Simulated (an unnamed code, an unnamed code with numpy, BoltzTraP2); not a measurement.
# Strain and the band edges of CuI, part 2 of 2

Aim: how do the band edges of CuI move and split under small strains? The cell was relaxed beforehand at this level; its volume lies 11.6 % under that of the starting entry.

unnamed code; DFT LDA, scalar-relativistic, plane waves, PAW.

So far. Step 5 (Strained cell: uniform, -0.5 %): The pressure is 0.50 GPa.

**9. Strained cell: along z, -0.5 %**

The cell differs from the one that the last finished run ended in (c 7.050 → 6.980 Å).

Input file input.yaml:

```yaml
crystal:
  lattice:
    - [4.0071397345, 0.0, 0.0]
    - [-2.0035698672, 3.4702848066, 0.0]
    - [0.0, 0.0, 6.9796526861]
  atoms:
    - { symbol: Cu, position: [0.6666666667, 0.3333333333, 0.594184771] }
    - { symbol: Cu, position: [0.3333333333, 0.6666666667, 0.405815229] }
    - { symbol: I, position: [0.3333333333, 0.6666666667, 0.7674405086] }
    - { symbol: I, position: [0.6666666667, 0.3333333333, 0.2325594914] }
kpoints:
  mp_grid: { grid: [6, 6, 4] }
hamiltonian:
  xc: lda
scf:
  occupations: { method: gaussian, width: 0.01 }
  n_extra_bands: 8
output:
  forces: true
  stress: true
  eigenvalues: true
  eigenstates:
    kpoints:
      - [0.0, 0.0, 0.0]
      - [-0.427111978, 0.427111978, 0.337122837]
      - [0.0, -0.427111978, 0.337122837]
      - [-0.427111978, 0.0, -0.337122837]
      - [0.0, 0.0, 0.0]
  write_potential: true
  volumetric_format: npy
relax:
  adjacent_minimum: "off"
  f_tol: 0.002
  max_steps: 30
```

Started as:

```console
dft run input.yaml --threads 2 --pin off --max-ram 5120MiB --backend cpu --events-out ev --progress --plain --runs-dir out
```

Run time: 7.7 s. Hardware: 2 threads of Intel Xeon Platinum 8488C (Sapphire Rapids), shared host; peak memory 0.48 GiB.

From the run's Fermi level; bands 1 to 36 are filled. Levels at the listed points:

| k1 | k2 | k3 | band 34 (eV) | band 35 (eV) | band 36 (eV) | band 37 (eV) | band 38 (eV) | band 39 (eV) |
| --- | --- | --- | --- | --- | --- | --- | --- | --- |
| 0 | 0 | 0 | -1.256 | -0.7852 | -0.7852 | 0.7851 | 2.243 | 3.95 |
| -0.4271 | 0.4271 | 0.3371 | -2.334 | -1.988 | -1.239 | 1.305 | 2.646 | 2.87 |
| 0 | -0.4271 | 0.3371 | -2.334 | -1.988 | -1.239 | 1.305 | 2.646 | 2.87 |
| -0.4271 | 0 | -0.3371 | -2.334 | -1.988 | -1.239 | 1.305 | 2.646 | 2.87 |
| 0 | 0 | 0 | -1.256 | -0.7852 | -0.7852 | 0.7851 | 2.243 | 3.95 |

The relaxation ends 0.2 meV an atom lower, with a largest force component of 5.7e-5 eV/Å.

**10. Deformation potentials**

Levels of different cells share no zero. Differences between bands need none; single edges are taken against the potential at the nuclei and a deep semicore band.

This step: DFT LDA, scalar-relativistic, plane waves, PAW (unnamed code with numpy post-processing).

This step gave:

```yaml
modulus_for_uniform_scaling_voigt: 30.7 GPa
conduction_volume_potential: -2.512 eV, from the deepest semicore band
valence_volume_potential: -2.842 eV, from the deepest semicore band
longitudinal_constants: 70.8, 70.8, 36.3 GPa, along x, y and z of the run's Cartesian frame, ions relaxed
effective_acoustic_potentials: 2.54, 2.82 eV, electrons and holes, as the scattering model takes them: the volume part, with a shear part where a uniaxial potential or b and d were obtained; below cubic symmetry the r.m.s. over the strain directions that were run, each counted once
bulk_modulus: 25.5 GPa
volume_deformation_potential_of_the_gap: 0.33 eV, dE_gap/dlnV
pressure_coefficient_of_the_gap: 15.6 meV/GPa
```

Central differences at +-0.005; hydro per unit volume strain; mean over a degenerate set; potential at the nuclei: smooth potential under a Gaussian of 0.2 Å, mean over atoms; neither reference gives absolute potentials. Deformation, by row:

```
strain        band           point  kx (Å⁻¹)  ky (Å⁻¹)  kz (Å⁻¹)  dE/d(strain), from the electrostatic potential at the nuclei (eV)  the same from the deepest semicore band (eV)  lowest branch less the mean (eV)  highest branch less the mean (eV)
 hydro  conduction               Γ         0         0         0                                                             -2.222                                        -2.512                                 -                                  -
 hydro  conduction  (0,0.43,-0.34)     -0.67     0.387     0.302                                                              0.284                                        -0.006                                 -                                  -
 hydro     valence               Γ         0         0         0                                                             -2.552                                        -2.842                                 0                                  0
    xx  conduction               Γ         0         0         0                                                             -2.008                                        -2.488                                 -                                  -
    xx  conduction  (0,0.43,-0.34)     -0.67     0.387     0.302                                                              1.121                                         0.642                                 -                                  -
    xx  conduction  (0,0.43,-0.34)         0    -0.773     0.302                                                             -1.168                                        -1.648                                 -                                  -
    xx     valence               Γ         0         0         0                                                             -3.215                                        -3.695                            -0.953                              0.953
    zz  conduction               Γ         0         0         0                                                             -2.676                                        -2.595                                 -                                  -
    zz  conduction  (0,0.43,-0.34)     -0.67     0.387     0.302                                                               0.13                                          0.21                                 -                                  -
    zz     valence               Γ         0         0         0                                                             -1.227                                        -1.147                                 0                                  0
```

One per cent more volume, by uniform scaling, moves the gap of 1.56 eV by +3 meV.

**11. Results**

```yaml
modulus_for_uniform_scaling_voigt: 30.7 GPa
conduction_volume_potential: -2.512 eV, from the deepest semicore band
valence_volume_potential: -2.842 eV, from the deepest semicore band
longitudinal_constants: 70.8, 70.8, 36.3 GPa, along x, y and z of the run's Cartesian frame, ions relaxed
effective_acoustic_potentials: 2.54, 2.82 eV, electrons and holes, as the scattering model takes them: the volume part, with a shear part where a uniaxial potential or b and d were obtained; below cubic symmetry the r.m.s. over the strain directions that were run, each counted once
bulk_modulus: 25.5 GPa
volume_deformation_potential_of_the_gap: 0.33 eV, dE_gap/dlnV
pressure_coefficient_of_the_gap: 15.6 meV/GPa
```

What this shows: The gap changes by 0.33 eV per unit of uniform volume strain, and by 16 meV per GPa of hydrostatic pressure. Uniform shrinking of the cell narrows the gap. Pressure strains the axes unevenly, the soft one most, so the pressure coefficient follows from the strain along each axis and is not the volume potential over the bulk modulus. Differences between bands need no reference. Shifts of a single edge depend on the reference, and neither one used here is absolute. Spin–orbit coupling is left out, which can shift and split bands of the heavier elements. If the crystal is layered, the relaxed spacing and all that follows from it lack the dispersion forces that bind the layers. Below cubic symmetry pressure strains the axes unequally, so the pressure coefficient is built from the potentials along the axes and differs from −a/B.

[Launcher and loader lines and one remark on files are left out of these logs.]

[Logs are printed without paths, hosts, clocks, repeated set-up lines and the standing remarks that a program may print on its own settings, such as how far it seeks lower states.]

[Hosts, paths, dates, database ids (printed as entryN), source tags and the programs' standing remarks are cut or masked in the printed files.]
